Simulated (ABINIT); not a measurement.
**A GW run on ZnS2 (Pa-3) in ABINIT, with inputs changed**

Aim: change inputs of a GW run on ZnS2 (Pa-3) and see what moves.

Main program and level: ABINIT 10.8.3; LDA and many-body steps on it, plane waves.

### Step 1. The starting structure

Symmetry: Pa-3, No. 205, cubic system. Conventional cell: a = 5.945 Å, b = 5.945 Å, c = 5.945 Å, α = 90.00°, β = 90.00°, γ = 90.00°. Nearest to Zn lie 6 S at 2.52 Å. S has 1 S at 2.06 Å and 3 Zn at 2.52 Å nearest. Farther neighbours and most contacts between anions are not listed.

The cell and positions are those that the Materials Project relaxed with its own functionals (PBE, PBE+U or r2SCAN), kept fixed.

### Step 2. Screening, 2×2×2 mesh, 193 bands, screening to 108.8 eV

This step: ABINIT 10.8.3; RPA screening on LDA, plane waves, norm-conserving pseudopotentials.

The RPA dielectric matrix is built and inverted for each q.

run.abi

```
acell 3*1.0 Angstrom
rprim 
  5.945430460000 0.000000000000 0.000000000000
  0.000000000000 5.945430460000 0.000000000000
  0.000000000000 0.000000000000 5.945430460000
ntypat 2
znucl 30 16
natom 12
typat 1 1 1 1 2 2 2 2 2 2 2 2
xred 
  0.500000000000 0.500000000000 0.000000000000
  0.500000000000 0.000000000000 0.500000000000
  0.000000000000 0.500000000000 0.500000000000
  0.000000000000 0.000000000000 0.000000000000
  0.100246390000 0.899753610000 0.399753610000
  0.899753610000 0.399753610000 0.100246390000
  0.399753610000 0.100246390000 0.899753610000
  0.600246390000 0.600246390000 0.600246390000
  0.899753610000 0.100246390000 0.600246390000
  0.100246390000 0.600246390000 0.899753610000
  0.600246390000 0.899753610000 0.100246390000
  0.399753610000 0.399753610000 0.399753610000
pp_dirpath "pseudos"
pseudos "Zn.upf, S.upf"
ecut 30
ngkpt 2 2 2
nshiftk 1
shiftk 0 0 0
kptopt 1
chksymbreak 0
istwfk *1
occopt 1
irdwfk 1
optdriver 3
nband 193
ecuteps 4
inclvkb 2
awtr 1
symchi 1
indata_prefix "in"
outdata_prefix "out"
tmpdata_prefix "tmp"
```

Command:

```sh
OMP_NUM_THREADS=1 mpirun -n 8 abinit run.abi > log
```

What it wrote:

```text
.Version 10.8.3 of ABINIT. v10.8.2 released Aug 2026.

 Symmetries : space group Pa -3 (#205); Bravais cP (primitive cubic)
[... echo of the input left out ...]
== DATASET  1 ==================================================================
-   mpi_nproc: 8, omp_nthreads: 1 (-1 if OMP is not activated)

--- !DatasetInfo
iteration_state: {dtset: 1, }
dimensions: {natom: 12, nkpt: 4, mband: 193, nsppol: 1, nspinor: 1, nspden: 1, mpw: 11152, }
cutoff_energies: {ecut:  30.0, pawecutdg:  -1.0, }
electrons: {nelect:   1.28000000E+02, charge:   0.00000000E+00, occopt:   1.00000000E+00, tsmear:   1.00000000E-02, }

 SCREENING: Calculation of the susceptibility and dielectric matrices

 Based on a program developped by R.W. Godby, V. Olevano, G. Onida, and L. Reining.
 Incorporated in ABINIT by V. Olevano, G.-M. Rignanese, and M. Torrent.
.Using double precision arithmetic ; gwpc =  8

[... cell and pseudopotentials left out ...]
--------------------------------------------------------------------------------

 ==== K-mesh for the wavefunctions ====
 Number of points in the irreducible wedge :     4
[... list of points left out ...]
 Together with 24 symmetry operations and time-reversal symmetry
 yields     8 points in the full Brillouin Zone.

 ==== Q-mesh for the screening function ====
 Number of points in the irreducible wedge :     4
[... list of points left out ...]
 Together with 24 symmetry operations and time-reversal symmetry
 yields     8 points in the full Brillouin Zone.

 setmesh: FFT mesh size selected  =    40x   40x   40
          total number of points  =        64000

 vcoul_init : cutoff-mode = AUXILIARY_FUNCTION
 q-points for optical limit:   1
     1)      0.000010    0.000020    0.000030

- screening: taking advantage of time-reversal symmetry
- Maximum band index for partially occupied states nbvw = 64
- Remaining bands to be divided among processors   nbcw = 129
- Number of bands treated by each node ~16

 Number of electrons calculated from density =  128.0000; Expected =  128.0000
 average of density, n =  0.090253
 r_s =    1.3830
 omega_plasma =   28.9793 [eV]

 calculating chi0 at frequencies [eV] :
  1    0.000000E+00    0.000000E+00
  2    0.000000E+00    2.897926E+01

--------------------------------------------------------------------------------
  q-point number  1        q = ( 0.000000, 0.000000, 0.000000) [r.l.u.]
--------------------------------------------------------------------------------
[... chi0 elements left out ...]
 For q-point:  0.000010 0.000020 0.000030
  dielectric constant =   9.5713
  dielectric constant without local fields =  10.6069

  Average fulfillment of the sum rule on Im[epsilon] for q-point    1 :     33.70  [%]
[... wings left out ...]
  q-point number  2        q = ( 0.500000, 0.000000, 0.000000) [r.l.u.]
--------------------------------------------------------------------------------
[... chi0 elements left out ...]
  Average fulfillment of the sum rule on Im[epsilon] for q-point    2 :     36.93  [%]

 [... 2 further q-points ...]
```

Elapsed: 1.8 min, on 8 MPI ranks of Intel Xeon 6975P-C (Granite Rapids), shared host; peak memory 4.8 GiB; 14 min of CPU time.

Numbers from this step:

| Quantity | Value |
| --- | --- |
| ε∞ with local fields, on this mesh, along the program's q direction | 9.571 |
| the same without local fields | 10.61 |
| plasma frequency | 28.98 eV |
| plane waves in the screening matrix | 515 |

Local fields lower ε∞ by 10 %. On a Γ-centred mesh this coarse the value itself is usually too large, while a short band sum pulls it down.

### Step 3. Base

The self-energy is evaluated for the states that the input lists, and the levels follow from it, in one-shot runs by the linearised quasiparticle equation.

This step: G0W0 on LDA, plane waves, norm-conserving pseudopotentials.

run.abi, as its differences from that of step 2:

```diff
@@ -33,8 +33,15 @@
 irdwfk 1
-optdriver 3
+optdriver 4
 nband 193
+gwcalctyp 0
+ecutsigx 30
+symsigma 1
+nkptgw 1
+kptgw 
+  0.0000000000 0.0000000000 0.0000000000
+bdgw 
+  63 66
 ecuteps 4
-inclvkb 2
-awtr 1
-symchi 1
+irdscr 1
+ppmodel 1
 indata_prefix "in"
```

What it wrote:

```text
.Version 10.8.3 of ABINIT. v10.8.2 released Aug 2026.

 Symmetries : space group Pa -3 (#205); Bravais cP (primitive cubic)
[... echo of the input left out ...]
== DATASET  1 ==================================================================
-   mpi_nproc: 8, omp_nthreads: 1 (-1 if OMP is not activated)

--- !DatasetInfo
iteration_state: {dtset: 1, }
dimensions: {natom: 12, nkpt: 4, mband: 193, nsppol: 1, nspinor: 1, nspden: 1, mpw: 11152, }
cutoff_energies: {ecut:  30.0, pawecutdg:  -1.0, }
electrons: {nelect:   1.28000000E+02, charge:   0.00000000E+00, occopt:   1.00000000E+00, tsmear:   1.00000000E-02, }

 SIGMA: Calculation of the GW corrections

 Based on a program developped by R.W. Godby, V. Olevano, G. Onida, and L. Reining.
 Incorporated in ABINIT by V. Olevano, G.-M. Rignanese, and M. Torrent.
.Using double precision arithmetic ; gwpc =  8

[... cell and pseudopotentials left out ...]
--------------------------------------------------------------------------------

 ==== K-mesh for the wavefunctions ====
 Number of points in the irreducible wedge :     4
[... list of points left out ...]
 Together with 24 symmetry operations and time-reversal symmetry
 yields     8 points in the full Brillouin Zone.

 ==== Q-mesh for screening function ====
 Number of points in the irreducible wedge :     4
[... list of points left out ...]
 Together with 24 symmetry operations and time-reversal symmetry
 yields     8 points in the full Brillouin Zone.

 vcoul_init : cutoff-mode = AUXILIARY_FUNCTION
 q-points for optical limit:   1
     1)      0.000010    0.000020    0.000030
 setmesh: FFT mesh size selected  =    60x   60x   60
          total number of points  =       216000

 Number of electrons calculated from density =  128.0000; Expected =  128.0000
 average of density, n =  0.090253
 r_s =    1.3830
 omega_plasma =   28.9793 [eV]

 === KS Band Gaps ===
  >>>> For spin  1
   Minimum direct gap =   1.6397 [eV], located at k-point      :   0.0000  0.0000  0.0000
   Fundamental gap    =   1.6397 [eV], Top of valence bands at :   0.0000  0.0000  0.0000
                                       Bottom of conduction at :   0.0000  0.0000  0.0000
 SIGMA fundamental parameters:
 PLASMON POLE MODEL  1
 number of plane-waves for SigmaX                11067
 number of plane-waves for SigmaC and W            515
 number of plane-waves for wavefunctions         11067
 number of bands                                   193
 number of independent spin polarizations            1
 number of spinorial components                      1
 number of k-points in IBZ                           4
 number of q-points in IBZ                           4
 number of symmetry operations                      24
 number of k-points in BZ                            8
 number of q-points in BZ                            8
 number of frequencies for dSigma/dE                 9
 frequency step for dSigma/dE [eV]                0.25
 number of omega for Sigma on real axis              0
 max omega for Sigma on real axis  [eV]           0.00
 zcut for avoiding poles [eV]                     0.10

 EPSILON^-1 parameters (SCR file):
 dimension of the eps^-1 matrix on file            515
 dimension of the eps^-1 matrix used               515
 number of plane-waves for wavefunctions         11067
 number of bands                                   193
 number of q-points in IBZ                           4
 number of frequencies                               2
 number of real frequencies                          1
 number of imag frequencies                          1

 matrix elements of self-energy operator (all in [eV])

 Perturbative Calculation

--- !SelfEnergy_ee
iteration_state: {dtset: 1, }
kpoint     : [   0.000,    0.000,    0.000, ]
spin       : 1
KS_gap     :    1.640
QP_gap     :    2.697
Delta_QP_KS:    1.057
data: !SigmaeeData |
     Band     E0 <VxcDFT>   SigX SigC(E0)      Z dSigC/dE  Sig(E)    E-E0       E
       63   5.708 -15.516 -18.122   2.446   0.785  -0.274 -15.641  -0.125   5.583
       64   5.708 -15.516 -18.122   2.446   0.785  -0.274 -15.641  -0.125   5.583
       65   7.348 -11.786  -6.981  -3.628   0.791  -0.263 -10.855   0.931   8.279
       66   7.832 -13.778  -8.628  -3.605   0.799  -0.252 -12.544   1.234   9.066

== END DATASET(S) ==============================================================
================================================================================

 -outvars: echo values of variables after computation  --------
           etotal      0.0000000000E+00
            nband         193
             nkpt           4
          spgroup         205
 [... the other variables as echoed above ...]

 Calculation completed.
```

Elapsed: 6.2 s, on 8 MPI ranks; peak memory 2.6 GiB; 48 s of CPU time.

This step gave:

```
G0W0 gap on the points computed              : 2.696 eV
starting gap on the mesh                     : 1.640 eV
k of the valence top                         : 0, 0, 0
k of the conduction bottom                   : 0, 0, 0
Z at the valence top                         : 0.785
Z at the conduction bottom                   : 0.791
least direct G0W0 gap on the computed points : 2.696 eV
```

The gap on the mesh goes from 1.64 eV to 2.70 eV, a correction of +1.06 eV.

### Step 4. Smaller part of the screening matrix

run.abi, as its differences from that of step 3:

```diff
@@ -43,3 +43,3 @@
   63 66
-ecuteps 4
+ecuteps 1
 irdscr 1
```

What it wrote:

```text
.Version 10.8.3 of ABINIT. v10.8.2 released Aug 2026.

 Symmetries : space group Pa -3 (#205); Bravais cP (primitive cubic)
[... echo of the input left out ...]
== DATASET  1 ==================================================================
-   mpi_nproc: 8, omp_nthreads: 1 (-1 if OMP is not activated)

--- !DatasetInfo
iteration_state: {dtset: 1, }
dimensions: {natom: 12, nkpt: 4, mband: 193, nsppol: 1, nspinor: 1, nspden: 1, mpw: 11152, }
cutoff_energies: {ecut:  30.0, pawecutdg:  -1.0, }
electrons: {nelect:   1.28000000E+02, charge:   0.00000000E+00, occopt:   1.00000000E+00, tsmear:   1.00000000E-02, }

 SIGMA: Calculation of the GW corrections

 Based on a program developped by R.W. Godby, V. Olevano, G. Onida, and L. Reining.
 Incorporated in ABINIT by V. Olevano, G.-M. Rignanese, and M. Torrent.
.Using double precision arithmetic ; gwpc =  8

[... cell and pseudopotentials left out ...]
--------------------------------------------------------------------------------

 ==== K-mesh for the wavefunctions ====
 Number of points in the irreducible wedge :     4
[... list of points left out ...]
 Together with 24 symmetry operations and time-reversal symmetry
 yields     8 points in the full Brillouin Zone.

 ==== Q-mesh for screening function ====
 Number of points in the irreducible wedge :     4
[... list of points left out ...]
 Together with 24 symmetry operations and time-reversal symmetry
 yields     8 points in the full Brillouin Zone.

 vcoul_init : cutoff-mode = AUXILIARY_FUNCTION
 q-points for optical limit:   1
     1)      0.000010    0.000020    0.000030
 setmesh: FFT mesh size selected  =    60x   60x   60
          total number of points  =       216000

 Number of electrons calculated from density =  128.0000; Expected =  128.0000
[...]
number of k-points in IBZ                           4
 number of q-points in IBZ                           4
 number of symmetry operations                      24
 number of k-points in BZ                            8
 number of q-points in BZ                            8
 number of frequencies for dSigma/dE                 9
 frequency step for dSigma/dE [eV]                0.25
 number of omega for Sigma on real axis              0
 max omega for Sigma on real axis  [eV]           0.00
 zcut for avoiding poles [eV]                     0.10

 EPSILON^-1 parameters (SCR file):
 dimension of the eps^-1 matrix on file            515
 dimension of the eps^-1 matrix used                81
 number of plane-waves for wavefunctions         11067
 number of bands                                   193
 number of q-points in IBZ                           4
 number of frequencies                               2
 number of real frequencies                          1
 number of imag frequencies                          1

 matrix elements of self-energy operator (all in [eV])

 Perturbative Calculation

--- !SelfEnergy_ee
iteration_state: {dtset: 1, }
kpoint     : [   0.000,    0.000,    0.000, ]
spin       : 1
KS_gap     :    1.640
QP_gap     :    2.699
Delta_QP_KS:    1.059
data: !SigmaeeData |
     Band     E0 <VxcDFT>   SigX SigC(E0)      Z dSigC/dE  Sig(E)    E-E0       E
       63   5.708 -15.516 -18.122   2.524   0.807  -0.239 -15.582  -0.067   5.642
       64   5.708 -15.516 -18.122   2.524   0.807  -0.239 -15.582  -0.067   5.642
       65   7.348 -11.786  -6.981  -3.576   0.807  -0.239 -10.794   0.992   8.340
       66   7.832 -13.778  -8.628  -3.451   0.814  -0.229 -12.396   1.382   9.214

== END DATASET(S) ==============================================================
================================================================================

 -outvars: echo values of variables after computation  --------
           etotal      0.0000000000E+00
            nband         193
             nkpt           4
          spgroup         205
 [... the other variables as echoed above ...]

 Calculation completed.
```

The job ended after 3 s (8 MPI ranks; peak memory 0.29 GiB; 22 s of CPU time).

Numbers from this step:

* G0W0 gap on the points computed: 2.698 eV
* starting gap on the mesh: 1.640 eV
* k of the valence top: 0, 0, 0
* k of the conduction bottom: 0, 0, 0
* Z at the valence top: 0.807
* Z at the conduction bottom: 0.807
* least direct G0W0 gap on the computed points: 2.698 eV

### Step 5. Scissors in G

run.abi, as its differences from that of step 4:

```diff
@@ -43,5 +43,6 @@
   63 66
-ecuteps 1
+ecuteps 4
 irdscr 1
 ppmodel 1
+mbpt_sciss 0.5 eV
 indata_prefix "in"
```

What it wrote:

```text
.Version 10.8.3 of ABINIT. v10.8.2 released Aug 2026.

 Symmetries : space group Pa -3 (#205); Bravais cP (primitive cubic)
[... echo of the input left out ...]
== DATASET  1 ==================================================================
-   mpi_nproc: 8, omp_nthreads: 1 (-1 if OMP is not activated)

--- !DatasetInfo
iteration_state: {dtset: 1, }
dimensions: {natom: 12, nkpt: 4, mband: 193, nsppol: 1, nspinor: 1, nspden: 1, mpw: 11152, }
cutoff_energies: {ecut:  30.0, pawecutdg:  -1.0, }
electrons: {nelect:   1.28000000E+02, charge:   0.00000000E+00, occopt:   1.00000000E+00, tsmear:   1.00000000E-02, }

 SIGMA: Calculation of the GW corrections

 Based on a program developped by R.W. Godby, V. Olevano, G. Onida, and L. Reining.
 Incorporated in ABINIT by V. Olevano, G.-M. Rignanese, and M. Torrent.
.Using double precision arithmetic ; gwpc =  8

[... cell and pseudopotentials left out ...]
--------------------------------------------------------------------------------

 ==== K-mesh for the wavefunctions ====
 Number of points in the irreducible wedge :     4
[... list of points left out ...]
 Together with 24 symmetry operations and time-reversal symmetry
 yields     8 points in the full Brillouin Zone.

 ==== Q-mesh for screening function ====
 Number of points in the irreducible wedge :     4
[... list of points left out ...]
 Together with 24 symmetry operations and time-reversal symmetry
 yields     8 points in the full Brillouin Zone.

 vcoul_init : cutoff-mode = AUXILIARY_FUNCTION
 q-points for optical limit:   1
     1)      0.000010    0.000020    0.000030
 setmesh: FFT mesh size selected  =    60x   60x   60
          total number of points  =       216000

 Number of electrons calculated from density =  128.0000; Expected =  128.0000
[...]
number of q-points in IBZ                           4
 number of symmetry operations                      24
 number of k-points in BZ                            8
 number of q-points in BZ                            8
 number of frequencies for dSigma/dE                 9
 frequency step for dSigma/dE [eV]                0.25
 number of omega for Sigma on real axis              0
 max omega for Sigma on real axis  [eV]           0.00
 zcut for avoiding poles [eV]                     0.10
 scissor energy [eV]                              0.50

 EPSILON^-1 parameters (SCR file):
 dimension of the eps^-1 matrix on file            515
 dimension of the eps^-1 matrix used               515
 number of plane-waves for wavefunctions         11067
 number of bands                                   193
 number of q-points in IBZ                           4
 number of frequencies                               2
 number of real frequencies                          1
 number of imag frequencies                          1

 matrix elements of self-energy operator (all in [eV])

 Perturbative Calculation

--- !SelfEnergy_ee
iteration_state: {dtset: 1, }
kpoint     : [   0.000,    0.000,    0.000, ]
spin       : 1
KS_gap     :    1.640
QP_gap     :    2.755
Delta_QP_KS:    1.116
data: !SigmaeeData |
     Band     E0 <VxcDFT>   SigX SigC(E0)      Z dSigC/dE  Sig(E)    E-E0       E
       63   5.708 -15.516 -18.122   2.481   0.786  -0.272 -15.614  -0.099   5.610
       64   5.708 -15.516 -18.122   2.481   0.786  -0.272 -15.614  -0.099   5.610
       65   7.348 -11.786  -6.981  -3.653   0.793  -0.262 -10.769   1.017   8.365
       66   7.832 -13.778  -8.628  -3.628   0.800  -0.250 -12.460   1.317   9.149

== END DATASET(S) ==============================================================
================================================================================

 -outvars: echo values of variables after computation  --------
           etotal      0.0000000000E+00
            nband         193
             nkpt           4
          spgroup         205
 [... the other variables as echoed above ...]

 Calculation completed.
```

Wall time 6.2 s (8 MPI ranks); peak memory 2.6 GiB.

Numbers from this step:

| Item | Value |
| --- | --- |
| G0W0 gap on the points computed | 2.755 eV |
| starting gap on the mesh | 1.640 eV |
| k of the valence top | 0, 0, 0 |
| k of the conduction bottom | 0, 0, 0 |
| Z at the valence top | 0.786 |
| Z at the conduction bottom | 0.793 |
| least direct G0W0 gap on the computed points | 2.755 eV |

(Continued in part 2 of 2.)

[Paths, hosts, dates, memory and timing lines, banners, echoed tables and standing remarks are left out of the program output.]

[Logs are printed without paths, hosts, clocks, repeated set-up lines and the standing remarks that a program may print on its own settings, such as how far it seeks lower states.]

[Runs of the session that timed out or met a known fault of the program may be left out.]

[Hosts, paths, dates, database ids (printed as entryN), source tags and the programs' standing remarks are cut or masked in the printed files.]

[G0W0 gaps are taken among the corrected bands and points alone; a level outside them can change the order at an edge.]

[Where the unnamed code stands beside ABINIT at settings called matched, ABINIT's density can come from a denser mesh and the files from another edition; pairs whose starting gaps differed by over 0.03 eV were left out, so agreement reads better than it is.]
